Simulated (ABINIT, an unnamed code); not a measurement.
KIO3 (R3), treated twice.

```
K I O
1.0
     3.15510    1.82160    2.67900
    -3.15510    1.82160    2.67900
     0.00000   -3.64319    2.67900
K I O
1 1 3
Direct
  0.50579 0.50579 0.50579
  0.00474 0.00474 0.00474
  0.59998 0.03538 0.05734
  0.03538 0.05734 0.59998
  0.05734 0.59998 0.03538
```

The cell and positions are those that the Materials Project relaxed with its own functionals (PBE, PBE+U or r2SCAN), kept fixed. Spin-orbit coupling is left out unless a run names it.

The first (ABINIT, G0W0 on PBEsol, norm-conserving files, 2×2×2 mesh, 78 bands, screening to 114.3 eV, Godby-Needs plasmon pole) moved the gap on the mesh from 2.46 eV to 4.20 eV.

Question: What gap does the second give (ABINIT, one-shot COHSEX on PBEsol, norm-conserving files, 2×2×2 mesh, 78 bands, screening to 114.3 eV, static)?

4.98 eV, that is +0.79 eV from the first. The static limit lacks the factor Z and usually overshoots.

In the one-shot COHSEX run levels were corrected at 2 k points alone, so a gap called «on the mesh» is the least over those, and an edge elsewhere would be missed.

The 2×2×2 mesh is coarse for this cell, which bears on the long-range parts of exchange and screening.

Wall times in the study that this comes from, which may hold more runs than are used here (ABINIT, PBEsol, KIO3, 5 atoms, cutoff 36 Ha), all on 4 MPI ranks of Arm Neoverse V2, shared host:

| run | k-mesh | bands | screening cutoff | frequencies | wall time |
| --- | --- | --- | --- | --- | --- |
| SCF | 4×4×4 | – | – | – | 24 s |
| states at fixed density | 2×2×2 | 183 | – | – | 39 s |
| screening | 2×2×2 | 78 | 4.2 Ha | plasmon pole | 8.9 s |
| G0W0 self-energy | 2×2×2 | 78 | 4.2 Ha | plasmon pole | 4.9 s |
| one-shot COHSEX self-energy | 2×2×2 | 78 | 4.2 Ha | – | 2.9 s |

Each time is that of one step. Some steps read the files of earlier runs, which need not all be listed here.

[Paths, hosts, dates, memory and timing lines, banners, echoed tables and standing remarks are left out of the program output.]

[Logs are printed without paths, hosts, clocks, repeated set-up lines and the standing remarks that a program may print on its own settings, such as how far it seeks lower states.]

[Runs of the session that timed out or met a known fault of the program may be left out.]

[Hosts, paths, dates, database ids (printed as entryN), source tags and the programs' standing remarks are cut or masked in the printed files.]

[G0W0 gaps are taken among the corrected bands and points alone; a level outside them can change the order at an edge.]

[Where the unnamed code stands beside ABINIT at settings called matched, ABINIT's density can come from a denser mesh and the files from another edition; pairs whose starting gaps differed by over 0.03 eV were left out, so agreement reads better than it is.]
